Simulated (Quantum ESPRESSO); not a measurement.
# Energy-loss spectra of TlCl at finite momentum

What would EELS show for TlCl at finite q? The cell comes from an older database entry, whose edges can differ from later determinations, mostly by under a per cent.

Method: DFT, PBE, plane waves with norm-conserving potentials (PseudoDojo), scalar-relativistic, Liouville-Lanczos linear response at finite momentum transfer, in Quantum ESPRESSO 7.5.

The database entry behind the starting cell differs from later determinations by our own check (0.1 to 0.3 % short, probably kX units), so it need not match the best structure at ambient conditions.

**1. The structure**

It takes space group Pm-3m (No. 221, cubic). Conventional cell: a = 3.834 Å, b = 3.834 Å, c = 3.834 Å, α = 90.00°, β = 90.00°, γ = 90.00°. Nearest to Tl lie 8 Cl at 3.32 Å. Cl has 8 Tl at 3.32 Å nearest. Farther neighbours and most contacts between anions are not listed.

**2. Ground state**

First the ground state: is it a metal or has it a gap?

This step: DFT, PBE, plane waves with norm-conserving potentials (PseudoDojo), scalar-relativistic, ground state (Quantum ESPRESSO 7.5).

scf.in

```
&control
  calculation = 'scf'
  prefix = 'x'
  outdir = './tmp'
  pseudo_dir = './'
  verbosity = 'high'
/
&system
  ibrav = 0
  nat = 2
  ntyp = 2
  ecutwfc = 70
  occupations = 'smearing'
  smearing = 'fd'
  degauss = 0.003675
  nbnd = 14
/
&electrons
  conv_thr = 1e-09
  electron_maxstep = 100
/
ATOMIC_SPECIES
  Tl 1.0 Tl.upf
  Cl 1.0 Cl.upf
CELL_PARAMETERS angstrom
  3.834000000000 0.000000000000 0.000000000000
  0.000000000000 3.834000000000 0.000000000000
  0.000000000000 0.000000000000 3.834000000000
ATOMIC_POSITIONS crystal
  Tl 0.000000000000 0.000000000000 0.000000000000
  Cl 0.500000000000 0.500000000000 0.500000000000
K_POINTS automatic
  6 6 6 0 0 0
```

Command:

```
mpirun -n 4 pw.x -nk 4 -in scf.in
```

Output:

```text
for quantum simulation of materials; please cite

     using ibrav=0 with symmetry is DISCOURAGED, use correct ibrav instead

     G-vector sticks info
     --------------------
     sticks:   dense  smooth     PW     G-vecs:    dense   smooth      PW
     Sum        1177    1177    349                30095    30095    4945

     Using Slab Decomposition

     bravais-lattice index     =            0
     lattice parameter (alat)  =       7.2452  a.u.
[...]
hartree contribution      =      27.73553184 Ry
     xc contribution           =     -47.33440093 Ry
     ewald contribution        =    -105.51567189 Ry

     convergence has been achieved in   8 iterations

     XML data file, charge density, pseudopotentials, collected wavefunctions

                                        0.00s GPU  (     182 calls)

=------------------------------------------------------------------------------=
   JOB DONE.
=------------------------------------------------------------------------------=
[key lines of the parts left out:]
!    total energy              =    -154.55501961 Ry
the Fermi energy is     6.4469 ev
```

The job ended after 3.5 s (4 MPI ranks of Arm Neoverse V2, shared host; peak memory 0.07 GiB; 14 s of CPU time).

Numbers from this step:

```
total energy           : -154.6 Ry
gap on the k-mesh      : 2.083 eV
direct gap on the mesh : 2.083 eV
```

There is a gap, 2.08 eV on this mesh (points off the mesh can give less).

**3. Ground state with the final occupations**

With the gap or the metal settled, the ground state is repeated with the fitting occupations, and the later steps take its density.

scf.in: that of step 2 with these lines changed.

```diff
@@ -12,6 +12,3 @@
   ecutwfc = 70
-  occupations = 'smearing'
-  smearing = 'fd'
-  degauss = 0.003675
-  nbnd = 14
+  occupations = 'fixed'
 /
```

Command:

```
mpirun -n 4 pw.x -nk 4 -in scf.in
```

Output:

```text
[banner, memory and clock lines left out]

     using ibrav=0 with symmetry is DISCOURAGED, use correct ibrav instead

     G-vector sticks info

     bravais-lattice index     =            0
     lattice parameter (alat)  =       7.2452  a.u.
     unit-cell volume          =     380.3233 (a.u.)^3
     number of atoms/cell      =            2
     number of atomic types    =            2
     number of electrons       =        20.00
     number of Kohn-Sham states=           10
[...]
!    total energy              =    -154.55501961 Ry
     estimated scf accuracy    <          1.3E-10 Ry

     The total energy is the sum of the following terms:
     one-electron contribution =     -29.44044552 Ry
     hartree contribution      =      27.73547592 Ry
     xc contribution           =     -47.33437812 Ry
     ewald contribution        =    -105.51567189 Ry

     convergence has been achieved in  11 iterations

     XML data file, charge density, pseudopotentials, collected wavefunctions

                                        0.00s GPU  (     215 calls)
```

Elapsed: 3.5 s, on 4 MPI ranks; peak memory 0.07 GiB.

**4. Loss function, TDDFT**

The inverse dielectric function at finite momentum is what electrons and inelastic X-rays measure.

This step: DFT, PBE, plane waves with norm-conserving potentials (PseudoDojo), scalar-relativistic, Liouville-Lanczos linear response at finite momentum transfer (Quantum ESPRESSO 7.5).

eels.in

```
&lr_input
  prefix = 'x'
  outdir = './tmp'
  restart = .false.
/
&lr_control
  calculator = 'lanczos'
  itermax = 300
  q1 = 0.18306
  q2 = 0.0
  q3 = 0.0
  approximation = 'TDDFT'
  pseudo_hermitian = .true.
/
```

spectrum.in

```
&lr_input
  prefix = 'x'
  outdir = './tmp'
  eels = .true.
  itermax0 = 300
  itermax = 20000
  extrapolation = 'osc'
  epsil = 0.02205
  units = 1
  start = 0.0
  end = 40
  increment = 0.08
/
```

Command:

```
mpirun -n 4 turbo_eels.x -nk 4 -in eels.in
turbo_spectrum.x -in spectrum.in
```

Output:

```text
[banner, memory and clock lines left out]

     IMPORTANT: XC functional enforced from input :
     Exchange-correlation= PBE
                           (   1   4   3   4   0   0   0)
     Any further DFT definition will be discarded

     G-vector sticks info

     I. Timrov, N. Vast, R. Gebauer, and S. Baroni,
     Electron energy loss and inelastic x-ray scattering cross sections
     from time-dependent density-functional perturbation theory
     Phys. Rev. B 88, 064301 (2013); ibid. 91, 139901 (2015).

     I. Timrov, N. Vast, R. Gebauer, and S. Baroni,
     to time-dependent density-functional perturbation theory
     Comp. Phys. Commun. 196, 460 (2015).

     O. Motornyi, N. Vast, I. Timrov, O. Baseggio, S. Baroni, and A. Dal Corso
     Electron energy loss spectroscopy of bulk gold with ultrasoft
     pseudopotentials and the Liouville-Lanczos method
     Phys. Rev. B  102, 035156 (2020).

     Using the TDDFT approximation

     Transferred momentum: q = (   0.18306   0.00000   0.00000  ) in units 2*pi/a

     G-vector sticks info

     bravais-lattice index     =            0
     lattice parameter (alat)  =       7.2452  a.u.
     unit-cell volume          =     380.3233 (a.u.)^3
     number of atoms/cell      =            2
     number of atomic types    =            2
     number of electrons       =        20.00
     number of Kohn-Sham states=           10
     kinetic-energy cutoff     =      70.0000  Ry
     charge density cutoff     =     280.0000  Ry
     Exchange-correlation= PBE
                           (   1   4   3   4   0   0   0)

     celldm(1)=   7.245210  celldm(2)=   0.000000  celldm(3)=   0.000000
     celldm(4)=   0.000000  celldm(5)=   0.000000  celldm(6)=   0.000000

     crystal axes: (cart. coord. in units of alat)
               a(1) = (   1.000000   0.000000   0.000000 )
               a(2) = (   0.000000   1.000000   0.000000 )
               a(3) = (   0.000000   0.000000   1.000000 )

     reciprocal axes: (cart. coord. in units 2 pi/alat)
               b(1) = (  1.000000  0.000000  0.000000 )
               b(2) = (  0.000000  1.000000  0.000000 )
               b(3) = (  0.000000  0.000000  1.000000 )

     ./Tl.upf
     Pseudo is Norm-conserving + core correction, Zval = 13.0
     Generated using ONCVPSP code by D. R. Hamann
     Using radial grid of 2032 points,  6 beta functions with:
                l(1) =   0
                l(2) =   0
                l(3) =   1
                l(4) =   1
                l(5) =   2
                l(6) =   2

     ./Cl.upf
     Pseudo is Norm-conserving + core correction, Zval =  7.0
     Generated using ONCVPSP code by D. R. Hamann
     Using radial grid of 1028 points,  6 beta functions with:
                l(1) =   0
                l(2) =   0
                l(3) =   1
                l(4) =   1
                l(5) =   2
                l(6) =   2

     atomic species   valence    mass     pseudopotential
     Tl               13.00     1.00000     Tl( 1.00)
     Cl                7.00     1.00000     Cl( 1.00)

     48 Sym. Ops., with inversion, found

   Cartesian axes

     site n.     atom                  positions (alat units)
         1        Tl     tau(   1) = (   0.0000000   0.0000000   0.0000000  )
         2        Cl     tau(   2) = (   0.5000000   0.5000000   0.5000000  )

     number of k points=   120

     Number of k-points >= 100: set verbosity='high' to print them.

     Dense  grid:    30095 G-vectors     FFT dimensions: (  40,  40,  40)

     The potential is recalculated from file :

     Starting wfcs are   13 atomic wfcs

     Band Structure Calculation
     Davidson diagonalization with overlap

     ethr =  1.00E-11,  avg # of iterations = 12.8

     End of band structure calculation

     Number of k-points >= 100: set verbosity='high' to print the bands.

     highest occupied level (ev):     5.4044

     XML data file, pseudopotentials, collected wavefunctions

     bravais-lattice index     =            0
     lattice parameter (a_0)   =       7.2452  a.u.
     unit-cell volume          =     380.3233 (a.u.)^3
     number of atoms/cell      =            2
     number of atomic types    =            2
     kinetic-energy cut-off    =      70.0000  Ry
     charge density cut-off    =     280.0000  Ry
     Exchange-correlation= PBE
                           (   1   4   3   4   0   0   0)

     celldm(1)=    7.24521  celldm(2)=    0.00000  celldm(3)=    0.00000
     celldm(4)=    0.00000  celldm(5)=    0.00000  celldm(6)=    0.00000

     crystal axes: (cart. coord. in units of a_0)
               a(1) = (  1.0000  0.0000  0.0000 )
               a(2) = (  0.0000  1.0000  0.0000 )
               a(3) = (  0.0000  0.0000  1.0000 )

     reciprocal axes: (cart. coord. in units 2 pi/a_0)
               b(1) = (  1.0000  0.0000  0.0000 )
               b(2) = (  0.0000  1.0000  0.0000 )
               b(3) = (  0.0000  0.0000  1.0000 )

     Atoms inside the unit cell:

   Cartesian axes

     site n.  atom      mass           positions (a_0 units)
        1     Tl      1.0000   tau( 1) = (    0.00000    0.00000    0.00000  )
        2     Cl      1.0000   tau( 2) = (    0.50000    0.50000    0.50000  )

      8 Sym.Ops. (no q -> -q+G )

                                    s                        frac. trans.

      isym =  1     identity

 cryst.   s( 1) = (     1          0          0      )
                  (     0          1          0      )
                  (     0          0          1      )

 cart.    s( 1) = (  1.0000000  0.0000000  0.0000000 )
                  (  0.0000000  1.0000000  0.0000000 )
                  (  0.0000000  0.0000000  1.0000000 )

 cryst.   s( 2) = (     1          0          0      )
                  (     0         -1          0      )
                  (     0          0         -1      )

 cart.    s( 2) = (  1.0000000  0.0000000  0.0000000 )
                  (  0.0000000 -1.0000000  0.0000000 )
                  (  0.0000000  0.0000000 -1.0000000 )

 cryst.   s( 3) = (     1          0          0      )
                  (     0          0         -1      )
                  (     0          1          0      )

 cart.    s( 3) = (  1.0000000  0.0000000  0.0000000 )
                  (  0.0000000  0.0000000  1.0000000 )
                  (  0.0000000 -1.0000000  0.0000000 )

 cryst.   s( 4) = (     1          0          0      )
                  (     0          0          1      )
                  (     0         -1          0      )

 cart.    s( 4) = (  1.0000000  0.0000000  0.0000000 )
                  (  0.0000000  0.0000000 -1.0000000 )
                  (  0.0000000  1.0000000  0.0000000 )

 cryst.   s( 5) = (     1          0          0      )
[...]
cart.    s( 5) = (  1.0000000  0.0000000  0.0000000 )
[...]
cryst.   s( 6) = (     1          0          0      )
[...]
cart.    s( 6) = (  1.0000000  0.0000000  0.0000000 )
[...]
cryst.   s( 7) = (     1          0          0      )
                  (     0          0         -1      )
                  (     0         -1          0      )

 cart.    s( 7) = (  1.0000000  0.0000000  0.0000000 )
                  (  0.0000000  0.0000000 -1.0000000 )
                  (  0.0000000 -1.0000000  0.0000000 )

 cryst.   s( 8) = (     1          0          0      )
                  (     0          0          1      )
                  (     0          1          0      )

 cart.    s( 8) = (  1.0000000  0.0000000  0.0000000 )
                  (  0.0000000  0.0000000  1.0000000 )
                  (  0.0000000  1.0000000  0.0000000 )

     G cutoff =  372.3062  (  30095 G-vectors)     FFT grid: ( 40, 40, 40)
     number of k points=   120
                       cart. coord. in units 2pi/a_0
        k(    1) = (   0.0000000   0.0000000   0.0000000), wk =   0.0092593
        k(    2) = (   0.1830600   0.0000000   0.0000000), wk =   0.0000000
        k(    3) = (   0.0000000   0.0000000   0.1666667), wk =   0.0370370
        k(    4) = (   0.1830600   0.0000000   0.1666667), wk =   0.0000000
        k(    5) = (   0.0000000   0.0000000   0.3333333), wk =   0.0370370
        k(    6) = (   0.1830600   0.0000000   0.3333333), wk =   0.0000000
        k(    7) = (   0.0000000   0.0000000  -0.5000000), wk =   0.0185185
        k(    8) = (   0.1830600   0.0000000  -0.5000000), wk =   0.0000000
        k(    9) = (   0.0000000   0.1666667   0.1666667), wk =   0.0370370
        k(   10) = (   0.1830600   0.1666667   0.1666667), wk =   0.0000000
        k(   11) = (   0.0000000   0.1666667   0.3333333), wk =   0.0740741
        k(   12) = (   0.1830600   0.1666667   0.3333333), wk =   0.0000000
        k(   13) = (   0.0000000   0.1666667  -0.5000000), wk =   0.0370370
        k(   14) = (   0.1830600   0.1666667  -0.5000000), wk =   0.0000000
        k(   15) = (   0.0000000   0.3333333   0.3333333), wk =   0.0370370
        k(   16) = (   0.1830600   0.3333333   0.3333333), wk =   0.0000000
[...]
k(  113) = (  -0.5000000  -0.3333333   0.3333333), wk =   0.0370370
        k(  114) = (  -0.3169400  -0.3333333   0.3333333), wk =   0.0000000
        k(  115) = (  -0.3333333  -0.5000000   0.3333333), wk =   0.0370370
        k(  116) = (  -0.1502733  -0.5000000   0.3333333), wk =   0.0000000
        k(  117) = (  -0.5000000   0.5000000   0.3333333), wk =   0.0370370
        k(  118) = (  -0.3169400   0.5000000   0.3333333), wk =   0.0000000
        k(  119) = (  -0.3333333  -0.5000000  -0.5000000), wk =   0.0092593
        k(  120) = (  -0.1502733  -0.5000000  -0.5000000), wk =   0.0000000

     ./Tl.upf
     Pseudo is Norm-conserving + core correction, Zval = 13.0
     Generated using ONCVPSP code by D. R. Hamann
     Using radial grid of 2032 points,  6 beta functions with:
                l(1) =   0
                l(2) =   0
                l(3) =   1
                l(4) =   1
                l(5) =   2
                l(6) =   2

     ./Cl.upf
     Pseudo is Norm-conserving + core correction, Zval =  7.0
     Generated using ONCVPSP code by D. R. Hamann
     Using radial grid of 1028 points,  6 beta functions with:
                l(1) =   0
                l(2) =   0
                l(3) =   1
                l(4) =   1
                l(5) =   2
                l(6) =   2

     LANCZOS LINEAR-RESPONSE SPECTRUM CALCULATION

     Using the pseudo-Hermitian Lanczos algorithm

     Number of Lanczos iterations =    300

     Lanczos iteration:      1
     alpha(00000001)=  0.000000
     beta (00000001)=  0.671852
     gamma(00000001)=  0.671852
     z1=       1  0.000000000000000E+00  0.000000000000000E+00

     Lanczos iteration:      2
     alpha(00000002)=  0.000000
     beta (00000002)=  8.497692
     gamma(00000002)=  8.497692
     z1=       1  0.790628437409912E-01 -0.103464868064988E-17

     Lanczos iteration:      3
     alpha(00000003)=  0.000000
     beta (00000003)= 14.304040
     gamma(00000003)= 14.304040
     z1=       1  0.000000000000000E+00  0.000000000000000E+00

     Lanczos iteration:      4
     alpha(00000004)=  0.000000
     beta (00000004)= 21.298293
     gamma(00000004)= 21.298293
     z1=       1 -0.530990027825049E-01  0.134974271950863E-16

     Lanczos iteration:      5
     alpha(00000005)=  0.000000
     beta (00000005)= 34.557356
     gamma(00000005)= 34.557356
     z1=       1  0.000000000000000E+00  0.000000000000000E+00

     Lanczos iteration:      6
     alpha(00000006)=  0.000000
     beta (00000006)= 41.112361
     gamma(00000006)= 41.112361
     z1=       1  0.446328325991494E-01 -0.161885045775356E-16

     Lanczos iteration:      7
     alpha(00000007)=  0.000000
     beta (00000007)= 32.670588
     gamma(00000007)= 32.670588
     z1=       1  0.000000000000000E+00  0.000000000000000E+00

     Lanczos iteration:      8
     alpha(00000008)=  0.000000
     beta (00000008)= 33.768904
     gamma(00000008)= 33.768904
     z1=       1 -0.431811739869383E-01  0.230214104667348E-16

     Lanczos iteration:      9
     alpha(00000009)=  0.000000
     beta (00000009)= 36.950120
     gamma(00000009)= 36.950120
     z1=       1  0.000000000000000E+00  0.000000000000000E+00

     Lanczos iteration:     10
     alpha(00000010)=  0.000000
     beta (00000010)= 35.368219
     gamma(00000010)= 35.368219
     z1=       1  0.451125226765881E-01 -0.305668174569238E-16

[... 280 further cycles ...]
     Lanczos iteration:    291
     alpha(00000291)=  0.000000
     beta (00000291)= 34.941203
     gamma(00000291)= 34.941203
     z1=       1  0.000000000000000E+00  0.000000000000000E+00

     Lanczos iteration:    292
     alpha(00000292)=  0.000000
     beta (00000292)= 35.411475
     gamma(00000292)= 35.411475
     z1=       1 -0.608115453257511E-02 -0.823732533508376E-16

     Lanczos iteration:    293
     alpha(00000293)=  0.000000
     beta (00000293)= 35.024887
     gamma(00000293)= 35.024887
     z1=       1  0.000000000000000E+00  0.000000000000000E+00

     Lanczos iteration:    294
     alpha(00000294)=  0.000000
     beta (00000294)= 35.457907
     gamma(00000294)= 35.457907
     z1=       1  0.600688999881099E-02  0.875298552803285E-16

     Lanczos iteration:    295
     alpha(00000295)=  0.000000
     beta (00000295)= 34.970013
     gamma(00000295)= 34.970013
     z1=       1  0.000000000000000E+00  0.000000000000000E+00

     Lanczos iteration:    296
     alpha(00000296)=  0.000000
     beta (00000296)= 35.606688
     gamma(00000296)= 35.606688
     z1=       1 -0.589948213242663E-02 -0.887810295505821E-16

     Lanczos iteration:    297
     alpha(00000297)=  0.000000
     beta (00000297)= 35.051277
     gamma(00000297)= 35.051277
     z1=       1  0.000000000000000E+00  0.000000000000000E+00

     Lanczos iteration:    298
     alpha(00000298)=  0.000000
     beta (00000298)= 35.317742
     gamma(00000298)= 35.317742
     z1=       1  0.585497167230161E-02  0.880878743886005E-16

     Lanczos iteration:    299
     alpha(00000299)=  0.000000
     beta (00000299)= 35.070865
     gamma(00000299)= 35.070865
     z1=       1  0.000000000000000E+00  0.000000000000000E+00

     Lanczos iteration:    300
     alpha(00000300)=  0.000000
     beta (00000300)= 35.445988
     gamma(00000300)= 35.445988
     z1=       1 -0.579300875786558E-02 -0.897727431311855E-16
     End of Lanczos iterations

     Finished linear response calculation...

                                        0.00s GPU  (     150 calls)
                                        0.00s GPU  (    2250 calls)

     US routines

     EELS routines
                                        0.00s GPU  (     150 calls)
```

Wall time 97 s (4 MPI ranks); peak memory 0.16 GiB.

This step gave:

| Property | Result |
| --- | --- |
| f-sum rule violated by | 48.64 % |
| centre of weight of the strongest loss peak in the window | 18.89 eV |

(Part 1 of 2 ends here.)

[Machine, clock, banner and «Message from routine» lines are left out of the logs.]

[Logs are printed without paths, hosts, clocks, repeated set-up lines and the standing remarks that a program may print on its own settings, such as how far it seeks lower states.]

[Hosts, paths, dates, database ids (printed as entryN), source tags and the programs' standing remarks are cut or masked in the printed files.]
